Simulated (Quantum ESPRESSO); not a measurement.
# BaF2 (Frankdicksonite): converging a phonon run, part 3 of 8

Which settings are enough for the phonons of BaF2 (Frankdicksonite)?

Quantum ESPRESSO 7.5; DFT LDA, scalar-relativistic, plane waves, PseudoDojo norm-conserving pseudopotentials.

So far. Step 6 (Zone-centre analysis): The rule moves no optical mode by more than 0.1 cm⁻¹. Step 7 (The LO-TO splitting (1 0 0)): The field moves one mode, from 202 to 352 cm⁻¹; the others stay. The relaxed cell has a = 6.060 Å (conventional setting).

### Step 9. Linear response at Γ, cutoff 29 Ry

It starts from a fresh copy of the ground state of step 8.

ph.in reads:

```
phonons
&INPUTPH
  prefix = 'x'
  outdir = './tmp'
  fildyn = 's.dyn'
  tr2_ph = 1.0d-18
  epsil  = .true.
/
0.000000000000 0.000000000000 0.000000000000
```

On the command line:

```sh
> OMP_NUM_THREADS=1 mpirun -n 8 ph.x -nk 8 -in ph.in > ph.out
```

The program printed:

```text
[banners, grids, parts of the stress and lines that vanish by symmetry left out]
[banner, memory and clock lines left out]
Program PHONON v.7.5

[...]
Exchange-correlation= PW
                           (   1   4   0   0   0   0   0)
[...]
kinetic-energy cut-off    =      29.0000  Ry
     charge density cut-off    =     116.0000  Ry
     convergence threshold     =      1.0E-18
[...]
Exchange-correlation= PW
                           (   1   4   0   0   0   0   0)
[...]
q = (   0.0000000   0.0000000   0.0000000 )
     49 Sym.Ops. (with q -> -q+G )
     G cutoff =  192.6677  (   7823 G-vectors)     FFT grid: ( 27, 27, 27)
     number of k points=    29
[...]
Mode symmetry, O_h (m-3m)  point group:
[...]
Dielectric constant
[...]
End of electric fields calculation
          Dielectric constant in cartesian axis
          (       2.597579947       0.000000000       0.000000000 )
[...]
Effective charges Sum: Mean:        0.28294
[...]
Effective charges (d Force / dE) in cartesian axis with asr applied:
           atom    1  Ba    Mean Z*:        2.53343
[...]
atom    2  F     Mean Z*:       -1.26672
[...]
atom    3  F     Mean Z*:       -1.26672
[...]
q = (    0.000000000   0.000000000   0.000000000 )
[...]
freq (    1) =      -2.745921 [THz] =     -91.594058 [cm-1]
     freq (    2) =      -2.745921 [THz] =     -91.594058 [cm-1]
     freq (    3) =      -2.745921 [THz] =     -91.594058 [cm-1]
     freq (    4) =      -2.138067 [THz] =     -71.318230 [cm-1]
     freq (    5) =      -2.138067 [THz] =     -71.318230 [cm-1]
     freq (    6) =      -2.138067 [THz] =     -71.318230 [cm-1]
     freq (    7) =       5.615523 [THz] =     187.313695 [cm-1]
     freq (    8) =       5.615523 [THz] =     187.313695 [cm-1]
     freq (    9) =       5.615523 [THz] =     187.313695 [cm-1]
[...]
Mode symmetry, O_h (m-3m)  point group:
     freq (   1-   3) =        -91.6  [cm-1]   --> T_2g G_25' G_5+ R
     freq (   4-   6) =        -71.3  [cm-1]   --> T_1u G_15  G_4- I
     freq (   7-   9) =        187.3  [cm-1]   --> T_1u G_15  G_4- I
```

Wall time 42 s (8 MPI ranks of Intel Xeon at 2.70GHz, shared host).

### Step 10. Self-consistent run for the response, cutoff 42 Ry

scf.in reads:

```
&CONTROL
  calculation = 'scf'
  prefix      = 'x'
  outdir      = './tmp'
  pseudo_dir  = './pseudo'
  tprnfor     = .true.
  tstress     = .true.
/
&SYSTEM
  ibrav       = 0
  nat         = 3
  ntyp        = 2
  ecutwfc     = 42.0
  occupations = 'fixed'
  nbnd        = 14
/
&ELECTRONS
  conv_thr         = 1.0d-12
  mixing_beta      = 0.7
  electron_maxstep = 100
/
ATOMIC_SPECIES
 Ba    137.3270  Ba.upf
 F      18.9984  F.upf
CELL_PARAMETERS angstrom
    -3.029992242    0.000000000    3.029992242
     0.000000000    3.029992242    3.029992242
    -3.029992242    3.029992242    0.000000000
ATOMIC_POSITIONS crystal
 Ba     0.000000000   0.000000000   0.000000000
 F      0.750000000   0.750000000   0.750000000
 F      0.250000000   0.250000000   0.250000000
K_POINTS automatic
 8 8 8 0 0 0
```

On the command line:

```sh
> OMP_NUM_THREADS=1 mpirun -n 8 pw.x -nk 8 -in scf.in > scf.out
```

The program printed:

```text
[banners, grids, parts of the stress and lines that vanish by symmetry left out]
[banner, memory and clock lines left out]
Program PWSCF v.7.5

[...]
kinetic-energy cutoff     =      42.0000  Ry
     charge density cutoff     =     168.0000  Ry
     scf convergence threshold =      1.0E-12
[...]
Exchange-correlation= SLA  PW   NOGX NOGC
                           (   1   4   0   0   0   0   0)
[...]
48 Sym. Ops., with inversion, found
[...]
number of k points=    29
[...]
End of self-consistent calculation
[...]
highest occupied, lowest unoccupied level (ev):     3.4707   10.1236
!    total energy              =    -154.62096696 Ry
[...]
convergence has been achieved in  11 iterations
[...]
atom    1 type  1   force =     0.00000000    0.00000000   -0.00000000
     atom    2 type  2   force =     0.00000000    0.00000000   -0.00000000
     atom    3 type  2   force =     0.00000000   -0.00000000    0.00000000
     Total force =     0.000000     Total SCF correction =     0.000000
[...]
total   stress  (Ry/bohr**3)                   (kbar)     P=     -790.51
[...]
XML data file, charge density, pseudopotentials, collected wavefunctions
```

Elapsed: 5.5 s, on 8 MPI ranks; 40 s of CPU time.

### Step 11. Zone-centre response, cutoff 42 Ry

It starts from a fresh copy of the ground state of step 10.

ph.in is that of step 9.

On the command line:

```sh
> OMP_NUM_THREADS=1 mpirun -n 8 ph.x -nk 8 -in ph.in > ph.out
```

The program printed:

```text
[banners, grids, parts of the stress and lines that vanish by symmetry left out]
[banner, memory and clock lines left out]
Program PHONON v.7.5

[...]
Exchange-correlation= PW
                           (   1   4   0   0   0   0   0)
[...]
kinetic-energy cut-off    =      42.0000  Ry
     charge density cut-off    =     168.0000  Ry
     convergence threshold     =      1.0E-18
[...]
Exchange-correlation= PW
                           (   1   4   0   0   0   0   0)
[...]
q = (   0.0000000   0.0000000   0.0000000 )
     49 Sym.Ops. (with q -> -q+G )
     G cutoff =  279.0360  (  13803 G-vectors)     FFT grid: ( 36, 36, 36)
     number of k points=    29
[...]
Mode symmetry, O_h (m-3m)  point group:
[...]
Dielectric constant
[...]
End of electric fields calculation
          Dielectric constant in cartesian axis
          (       2.472175560       0.000000000      -0.000000000 )
[...]
Effective charges Sum: Mean:        0.05451
[...]
Effective charges (d Force / dE) in cartesian axis with asr applied:
           atom    1  Ba    Mean Z*:        2.59950
[...]
atom    2  F     Mean Z*:       -1.29975
[...]
atom    3  F     Mean Z*:       -1.29975
[...]
q = (    0.000000000   0.000000000   0.000000000 )
[...]
freq (    1) =       0.116107 [THz] =       3.872909 [cm-1]
     freq (    2) =       0.116107 [THz] =       3.872909 [cm-1]
     freq (    3) =       0.116107 [THz] =       3.872909 [cm-1]
     freq (    4) =       6.101681 [THz] =     203.530181 [cm-1]
     freq (    5) =       6.101681 [THz] =     203.530181 [cm-1]
     freq (    6) =       6.101681 [THz] =     203.530181 [cm-1]
     freq (    7) =       6.334747 [THz] =     211.304419 [cm-1]
     freq (    8) =       6.334747 [THz] =     211.304419 [cm-1]
     freq (    9) =       6.334747 [THz] =     211.304419 [cm-1]
[...]
Mode symmetry, O_h (m-3m)  point group:
     freq (   1-   3) =          3.9  [cm-1]   --> T_1u G_15  G_4- I
     freq (   4-   6) =        203.5  [cm-1]   --> T_1u G_15  G_4- I
     freq (   7-   9) =        211.3  [cm-1]   --> T_2g G_25' G_5+ R
```

Elapsed: 84 s, on 8 MPI ranks; 11 min of CPU time.

### Step 12. Ground state, cutoff 55 Ry

Edit scf.in of step 10 so:

```diff
@@ -12,3 +12,3 @@
   ntyp        = 2
-  ecutwfc     = 42.0
+  ecutwfc     = 55.0
   occupations = 'fixed'
```

On the command line:

```sh
> OMP_NUM_THREADS=1 mpirun -n 8 pw.x -nk 8 -in scf.in > scf.out
```

The program printed:

```text
[banners, grids, parts of the stress and lines that vanish by symmetry left out]
[banner, memory and clock lines left out]
Program PWSCF v.7.5

[...]
kinetic-energy cutoff     =      55.0000  Ry
     charge density cutoff     =     220.0000  Ry
     scf convergence threshold =      1.0E-12
[...]
Exchange-correlation= SLA  PW   NOGX NOGC
                           (   1   4   0   0   0   0   0)
[...]
48 Sym. Ops., with inversion, found
[...]
number of k points=    29
[...]
End of self-consistent calculation
[...]
highest occupied, lowest unoccupied level (ev):     3.4617   10.1708
!    total energy              =    -155.09354181 Ry
[...]
convergence has been achieved in  12 iterations
[...]
atom    1 type  1   force =     0.00000000    0.00000000    0.00000000
     atom    2 type  2   force =    -0.00000000    0.00000000   -0.00000000
     atom    3 type  2   force =     0.00000000    0.00000000    0.00000000
     Total force =     0.000000     Total SCF correction =     0.000000
[...]
total   stress  (Ry/bohr**3)                   (kbar)     P=     -190.14
[...]
XML data file, charge density, pseudopotentials, collected wavefunctions
```

It took 7.9 s on 8 MPI ranks; 61 s of CPU time.

### Step 13. Zone-centre response, cutoff 55 Ry

It starts from a fresh copy of the ground state of step 12.

ph.in is that of step 11.

On the command line:

```sh
> OMP_NUM_THREADS=1 mpirun -n 8 ph.x -nk 8 -in ph.in > ph.out
```

The program printed:

```text
[banners, grids, parts of the stress and lines that vanish by symmetry left out]
[banner, memory and clock lines left out]
Program PHONON v.7.5

[...]
Exchange-correlation= PW
                           (   1   4   0   0   0   0   0)
[...]
kinetic-energy cut-off    =      55.0000  Ry
     charge density cut-off    =     220.0000  Ry
     convergence threshold     =      1.0E-18
[...]
Exchange-correlation= PW
                           (   1   4   0   0   0   0   0)
[...]
q = (   0.0000000   0.0000000   0.0000000 )
     49 Sym.Ops. (with q -> -q+G )
     G cutoff =  365.4043  (  20539 G-vectors)     FFT grid: ( 40, 40, 40)
     number of k points=    29
[...]
Mode symmetry, O_h (m-3m)  point group:
[...]
Dielectric constant
[...]
End of electric fields calculation
          Dielectric constant in cartesian axis
          (       2.450301865       0.000000000      -0.000000000 )
[...]
Effective charges Sum: Mean:        0.00990
[...]
Effective charges (d Force / dE) in cartesian axis with asr applied:
           atom    1  Ba    Mean Z*:        2.61368
[...]
atom    2  F     Mean Z*:       -1.30684
[...]
atom    3  F     Mean Z*:       -1.30684
[...]
q = (    0.000000000   0.000000000   0.000000000 )
[...]
freq (    1) =       0.017792 [THz] =       0.593464 [cm-1]
     freq (    2) =       0.017792 [THz] =       0.593464 [cm-1]
     freq (    3) =       0.017792 [THz] =       0.593464 [cm-1]
     freq (    4) =       6.067458 [THz] =     202.388609 [cm-1]
     freq (    5) =       6.067458 [THz] =     202.388609 [cm-1]
     freq (    6) =       6.067458 [THz] =     202.388609 [cm-1]
     freq (    7) =       7.849193 [THz] =     261.820892 [cm-1]
     freq (    8) =       7.849193 [THz] =     261.820892 [cm-1]
     freq (    9) =       7.849193 [THz] =     261.820892 [cm-1]
[...]
Mode symmetry, O_h (m-3m)  point group:
     freq (   1-   3) =          0.6  [cm-1]   --> T_1u G_15  G_4- I
     freq (   4-   6) =        202.4  [cm-1]   --> T_1u G_15  G_4- I
     freq (   7-   9) =        261.8  [cm-1]   --> T_2g G_25' G_5+ R
```

Run time: 1.9 min. Hardware: 8 MPI ranks; 15 min of CPU time.

### Step 14. Ground state, cutoff 67 Ry

Edit scf.in of step 12 so:

```diff
@@ -12,3 +12,3 @@
   ntyp        = 2
-  ecutwfc     = 55.0
+  ecutwfc     = 67.0
   occupations = 'fixed'
```

On the command line:

```sh
> OMP_NUM_THREADS=1 mpirun -n 8 pw.x -nk 8 -in scf.in > scf.out
```

The program printed:

```text
[banners, grids, parts of the stress and lines that vanish by symmetry left out]
[banner, memory and clock lines left out]
Program PWSCF v.7.5

[...]
kinetic-energy cutoff     =      67.0000  Ry
     charge density cutoff     =     268.0000  Ry
     scf convergence threshold =      1.0E-12
[...]
Exchange-correlation= SLA  PW   NOGX NOGC
                           (   1   4   0   0   0   0   0)
[...]
48 Sym. Ops., with inversion, found
[...]
number of k points=    29
[...]
End of self-consistent calculation
[...]
highest occupied, lowest unoccupied level (ev):     3.4668   10.1802
!    total energy              =    -155.16225152 Ry
[...]
convergence has been achieved in  15 iterations
[...]
atom    1 type  1   force =    -0.00000000   -0.00000000    0.00000000
     atom    2 type  2   force =    -0.00000000   -0.00000000    0.00000000
     atom    3 type  2   force =    -0.00000000    0.00000000   -0.00000000
     Total force =     0.000000     Total SCF correction =     0.000000
[...]
total   stress  (Ry/bohr**3)                   (kbar)     P=      -26.94
[...]
XML data file, charge density, pseudopotentials, collected wavefunctions
```

The job ended after 9.8 s (8 MPI ranks; 75 s of CPU time).

### Step 15. Linear response at Γ, cutoff 67 Ry

It starts from a fresh copy of the ground state of step 14.

ph.in is that of step 13.

On the command line:

```sh
> OMP_NUM_THREADS=1 mpirun -n 8 ph.x -nk 8 -in ph.in > ph.out
```

The program printed:

```text
[banners, grids, parts of the stress and lines that vanish by symmetry left out]
[banner, memory and clock lines left out]
Program PHONON v.7.5

[...]
Exchange-correlation= PW
                           (   1   4   0   0   0   0   0)
[...]
kinetic-energy cut-off    =      67.0000  Ry
     charge density cut-off    =     268.0000  Ry
     convergence threshold     =      1.0E-18
[...]
Exchange-correlation= PW
                           (   1   4   0   0   0   0   0)
[...]
q = (   0.0000000   0.0000000   0.0000000 )
     49 Sym.Ops. (with q -> -q+G )
     G cutoff =  445.1289  (  27725 G-vectors)     FFT grid: ( 45, 45, 45)
     number of k points=    29
[...]
Mode symmetry, O_h (m-3m)  point group:
[...]
Dielectric constant
[...]
End of electric fields calculation
          Dielectric constant in cartesian axis
          (       2.449057072      -0.000000000       0.000000000 )
[...]
Effective charges Sum: Mean:        0.00209
[...]
Effective charges (d Force / dE) in cartesian axis with asr applied:
           atom    1  Ba    Mean Z*:        2.61651
[...]
atom    2  F     Mean Z*:       -1.30826
[...]
atom    3  F     Mean Z*:       -1.30826
[...]
q = (    0.000000000   0.000000000   0.000000000 )
[...]
freq (    1) =       0.055052 [THz] =       1.836324 [cm-1]
     freq (    2) =       0.055052 [THz] =       1.836324 [cm-1]
     freq (    3) =       0.055052 [THz] =       1.836324 [cm-1]
     freq (    4) =       6.060108 [THz] =     202.143453 [cm-1]
     freq (    5) =       6.060108 [THz] =     202.143453 [cm-1]
     freq (    6) =       6.060108 [THz] =     202.143453 [cm-1]
     freq (    7) =       7.789641 [THz] =     259.834469 [cm-1]
     freq (    8) =       7.789641 [THz] =     259.834469 [cm-1]
     freq (    9) =       7.789641 [THz] =     259.834469 [cm-1]
[...]
Mode symmetry, O_h (m-3m)  point group:
     freq (   1-   3) =          1.8  [cm-1]   --> T_1u G_15  G_4- I
     freq (   4-   6) =        202.1  [cm-1]   --> T_1u G_15  G_4- I
     freq (   7-   9) =        259.8  [cm-1]   --> T_2g G_25' G_5+ R
```

Wall time 2.6 min (8 MPI ranks); 21 min of CPU time.

The highest optical mode without the LO-TO term lies at 259.8 cm⁻¹, -2.0 from the run before, and the lowest at 202.1 cm⁻¹.

### Step 16. Linear response at Γ, cutoff 84 Ry

It starts from a fresh copy of the ground state of step 4.

ph.in is that of step 15.

The program printed:

```text
[banners, grids, parts of the stress and lines that vanish by symmetry left out]
[banner, memory and clock lines left out]
Program PHONON v.7.5

[...]
Exchange-correlation= PW
                           (   1   4   0   0   0   0   0)
[...]
kinetic-energy cut-off    =      84.0000  Ry
     charge density cut-off    =     336.0000  Ry
     convergence threshold     =      1.0E-18
[...]
Exchange-correlation= PW
                           (   1   4   0   0   0   0   0)
[...]
q = (   0.0000000   0.0000000   0.0000000 )
     49 Sym.Ops. (with q -> -q+G )
     G cutoff =  558.0721  (  39189 G-vectors)     FFT grid: ( 48, 48, 48)
     number of k points=    29
[...]
Mode symmetry, O_h (m-3m)  point group:
[...]
Dielectric constant
[...]
End of electric fields calculation
          Dielectric constant in cartesian axis
          (       2.449192090       0.000000000       0.000000000 )
[...]
Effective charges Sum: Mean:       -0.00009
[...]
Effective charges (d Force / dE) in cartesian axis with asr applied:
           atom    1  Ba    Mean Z*:        2.61734
[...]
atom    2  F     Mean Z*:       -1.30867
[...]
atom    3  F     Mean Z*:       -1.30867
[...]
q = (    0.000000000   0.000000000   0.000000000 )
[...]
freq (    1) =       0.043478 [THz] =       1.450255 [cm-1]
     freq (    2) =       0.043478 [THz] =       1.450255 [cm-1]
     freq (    3) =       0.043478 [THz] =       1.450255 [cm-1]
     freq (    4) =       6.061763 [THz] =     202.198658 [cm-1]
     freq (    5) =       6.061763 [THz] =     202.198658 [cm-1]
     freq (    6) =       6.061763 [THz] =     202.198658 [cm-1]
     freq (    7) =       7.757232 [THz] =     258.753413 [cm-1]
     freq (    8) =       7.757232 [THz] =     258.753413 [cm-1]
     freq (    9) =       7.757232 [THz] =     258.753413 [cm-1]
[...]
Mode symmetry, O_h (m-3m)  point group:
     freq (   1-   3) =          1.5  [cm-1]   --> T_1u G_15  G_4- I
     freq (   4-   6) =        202.2  [cm-1]   --> T_1u G_15  G_4- I
     freq (   7-   9) =        258.8  [cm-1]   --> T_2g G_25' G_5+ R
```

Wall time 3.2 min (8 MPI ranks).

The highest optical mode without the LO-TO term lies at 258.8 cm⁻¹, -1.1 from the run before, and the lowest at 202.2 cm⁻¹.

### Step 17. Self-consistent run for the response, cutoff 105 Ry

Edit scf.in of step 14 so:

```diff
@@ -12,3 +12,3 @@
   ntyp        = 2
-  ecutwfc     = 67.0
+  ecutwfc     = 105.0
   occupations = 'fixed'
```

On the command line:

```sh
> OMP_NUM_THREADS=1 mpirun -n 8 pw.x -nk 8 -in scf.in > scf.out
```

The program printed:

```text
[banners, grids, parts of the stress and lines that vanish by symmetry left out]
[banner, memory and clock lines left out]
Program PWSCF v.7.5

[...]
kinetic-energy cutoff     =     105.0000  Ry
     charge density cutoff     =     420.0000  Ry
     scf convergence threshold =      1.0E-12
[...]
Exchange-correlation= SLA  PW   NOGX NOGC
                           (   1   4   0   0   0   0   0)
[...]
48 Sym. Ops., with inversion, found
[...]
number of k points=    29
[...]
End of self-consistent calculation
[...]
highest occupied, lowest unoccupied level (ev):     3.4694   10.1814
!    total energy              =    -155.16850154 Ry
[...]
convergence has been achieved in  12 iterations
[...]
atom    1 type  1   force =     0.00000000    0.00000000   -0.00000000
     atom    2 type  2   force =     0.00000000    0.00000000    0.00000000
     atom    3 type  2   force =     0.00000000    0.00000000   -0.00000000
     Total force =     0.000000     Total SCF correction =     0.000000
[...]
total   stress  (Ry/bohr**3)                   (kbar)     P=       -0.04
[...]
XML data file, charge density, pseudopotentials, collected wavefunctions
```

It took 15 s on 8 MPI ranks; 1.9 min of CPU time.

### Step 18. Zone-centre response, cutoff 105 Ry

It starts from a fresh copy of the ground state of step 17.

ph.in is that of step 16.

On the command line:

```sh
> OMP_NUM_THREADS=1 mpirun -n 8 ph.x -nk 8 -in ph.in > ph.out
```

The program printed:

```text
[banners, grids, parts of the stress and lines that vanish by symmetry left out]
[banner, memory and clock lines left out]
Program PHONON v.7.5

[...]
Exchange-correlation= PW
                           (   1   4   0   0   0   0   0)
[...]
kinetic-energy cut-off    =     105.0000  Ry
     charge density cut-off    =     420.0000  Ry
     convergence threshold     =      1.0E-18
[...]
Exchange-correlation= PW
                           (   1   4   0   0   0   0   0)
[...]
q = (   0.0000000   0.0000000   0.0000000 )
     49 Sym.Ops. (with q -> -q+G )
     G cutoff =  697.5901  (  54601 G-vectors)     FFT grid: ( 54, 54, 54)
     number of k points=    29
[...]
Mode symmetry, O_h (m-3m)  point group:
[...]
Dielectric constant
[...]
End of electric fields calculation
          Dielectric constant in cartesian axis
          (       2.449210751      -0.000000000      -0.000000000 )
[...]
Effective charges Sum: Mean:       -0.00029
[...]
Effective charges (d Force / dE) in cartesian axis with asr applied:
           atom    1  Ba    Mean Z*:        2.61741
[...]
atom    2  F     Mean Z*:       -1.30870
[...]
atom    3  F     Mean Z*:       -1.30870
[...]
q = (    0.000000000   0.000000000   0.000000000 )
[...]
freq (    1) =       0.039943 [THz] =       1.332361 [cm-1]
     freq (    2) =       0.039943 [THz] =       1.332361 [cm-1]
     freq (    3) =       0.039943 [THz] =       1.332361 [cm-1]
     freq (    4) =       6.061767 [THz] =     202.198786 [cm-1]
     freq (    5) =       6.061767 [THz] =     202.198786 [cm-1]
     freq (    6) =       6.061767 [THz] =     202.198786 [cm-1]
     freq (    7) =       7.757009 [THz] =     258.745955 [cm-1]
     freq (    8) =       7.757009 [THz] =     258.745955 [cm-1]
     freq (    9) =       7.757009 [THz] =     258.745955 [cm-1]
[...]
Mode symmetry, O_h (m-3m)  point group:
     freq (   1-   3) =          1.3  [cm-1]   --> T_1u G_15  G_4- I
     freq (   4-   6) =        202.2  [cm-1]   --> T_1u G_15  G_4- I
     freq (   7-   9) =        258.7  [cm-1]   --> T_2g G_25' G_5+ R
```

The job ended after 6.1 min (8 MPI ranks; 48 min of CPU time).

The highest optical mode without the LO-TO term lies at 258.8 cm⁻¹, +0.0 from the run before, and the lowest at 202.2 cm⁻¹.

(Part 3 of 8 ends here.)

[Host names and launcher messages were left out of these logs when they were recorded.]

[Logs are printed without paths, hosts, clocks, repeated set-up lines and the standing remarks that a program may print on its own settings, such as how far it seeks lower states.]

[Hosts, paths, dates, database ids (printed as entryN), source tags and the programs' standing remarks are cut or masked in the printed files.]
